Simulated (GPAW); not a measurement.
The O K edge of atom 2 in LiMoO2 (R-3m), with 3 Li at 2.05 Å and 3 Mo at 2.12 Å (distorted octahedral, site symmetry 3m), was computed in 3 ways: excited-electron core hole (neutral cell), half core hole and no core hole. Program and functional: GPAW, LDA, Gaussian full width 0.9 eV up to 4 eV, rising linearly to 3.5 eV at 25 eV; cells of 4 and 28 atoms (the run without a hole in the smaller).

Each run is counted from its own lowest empty level or Fermi level and scaled to a mean of 1 over its first 20 eV.

| E (eV) | run 1 | run 2 | run 3 |
| --- | --- | --- | --- |
| -2.0 | 0.00 | 0.00 | 0.00 |
| -1.0 | 0.01 | 0.00 | 0.00 |
| 0.0 | 0.44 | 0.37 | 0.33 |
| 1.0 | 0.46 | 0.49 | 0.54 |
| 2.0 | 1.34 | 2.27 | 0.69 |
| 3.0 | 2.89 | 1.79 | 2.89 |
| 4.0 | 0.68 | 0.35 | 1.54 |
| 5.0 | 0.10 | 0.12 | 0.14 |
| 6.0 | 0.44 | 0.63 | 0.41 |
| 7.0 | 0.74 | 1.18 | 0.64 |
| 8.0 | 0.91 | 1.78 | 0.60 |
| 9.0 | 1.78 | 1.92 | 1.25 |
| 10.0 | 1.76 | 1.53 | 1.77 |
| 11.0 | 1.31 | 1.26 | 1.42 |
| 12.0 | 1.28 | 1.32 | 1.18 |
| 13.0 | 1.55 | 1.37 | 1.51 |
| 14.0 | 1.33 | 0.98 | 1.52 |
| 15.0 | 0.85 | 0.62 | 1.09 |
| 16.0 | 0.59 | 0.49 | 0.72 |
| 17.0 | 0.52 | 0.47 | 0.58 |
| 18.0 | 0.49 | 0.46 | 0.53 |
| 19.0 | 0.42 | 0.40 | 0.44 |
| 20.0 | 0.34 | 0.35 | 0.34 |
| 21.0 | 0.32 | 0.37 | 0.30 |
| 22.0 | 0.39 | 0.48 | 0.33 |
| 23.0 | 0.50 | 0.62 | 0.42 |
| 24.0 | 0.59 | 0.71 | 0.51 |
| 25.0 | 0.64 | 0.77 | 0.56 |
| 26.0 | 0.67 | 0.81 | 0.59 |
| 27.0 | 0.70 | 0.84 | 0.62 |
| 28.0 | 0.73 | 0.89 | 0.64 |
| 29.0 | 0.80 | 0.99 | 0.69 |
| 30.0 | 0.92 | 1.12 | 0.78 |
| 31.0 | 1.02 | 1.19 | 0.89 |
| 32.0 | 1.06 | 1.17 | 0.96 |

Q: Which run is which?

Run 1: half core hole (area from −2 to 6 eV 6.2, main maxima 0.4 eV (0.59), 2.8 eV (3.07), 9.4 eV (1.93) and 13.2 eV (1.56)). Run 2: excited-electron core hole (neutral cell) (area from −2 to 6 eV 5.7, main maxima 2.4 eV (3.04), 8.6 eV (1.97) and 12.7 eV (1.41)). Run 3: no core hole (area from −2 to 6 eV 6.4, main maxima 0.6 eV (0.67), 3.2 eV (3.04), 9.9 eV (1.78) and 13.5 eV (1.60)). With each curve scaled to its own mean, the area from −2 to 6 eV with the hole is 5.7 against 6.4, and the centre of weight from −1 to 20 eV moves by -0.5 eV (first and strongest maxima below 20 eV: 0.6 eV (0.67), 3.2 eV (3.04), 9.9 eV (1.78) and 13.5 eV (1.60) without the hole, 2.4 eV (3.04), 8.6 eV (1.97) and 12.7 eV (1.41) with it): the near-edge weight falls against the higher-lying part.

Measured cost of this study's runs, whether or not they are used above (GPAW, LDA, LiMoO2, cutoff 500 eV), all on 4 MPI ranks of Intel Xeon 6975P-C (Granite Rapids), shared host:

| run | atoms | k-mesh | spectrum's k-mesh | empty bands | core hole | wall time |
| --- | --- | --- | --- | --- | --- | --- |
| SCF | 4 | 10×10×10 | – | – | – | 37 s |
| core-level spectrum | 4 | 14×14×14 | 9×9×9 | 30 | – | 2.7 min |
| core-level spectrum | 28 | 3×3×3 | 4×4×4 | 186 | XCH | 5.2 min |
| core-level spectrum | 28 | 3×3×3 | 4×4×4 | 186 | HCH | 5.3 min |

[Hosts, paths, dates, database ids (printed as entryN), source tags and the programs' standing remarks are cut or masked in the printed files.]

[Lists of maxima count a maximum above −3 eV only where it reaches 4 % of the highest in the window and stands out from its surroundings by 2 % of it (1.5 % where it reaches 55 %); shoulders and weaker maxima are passed over, and of the rest the first, up to two pre-edge ones and the few strongest are named.]
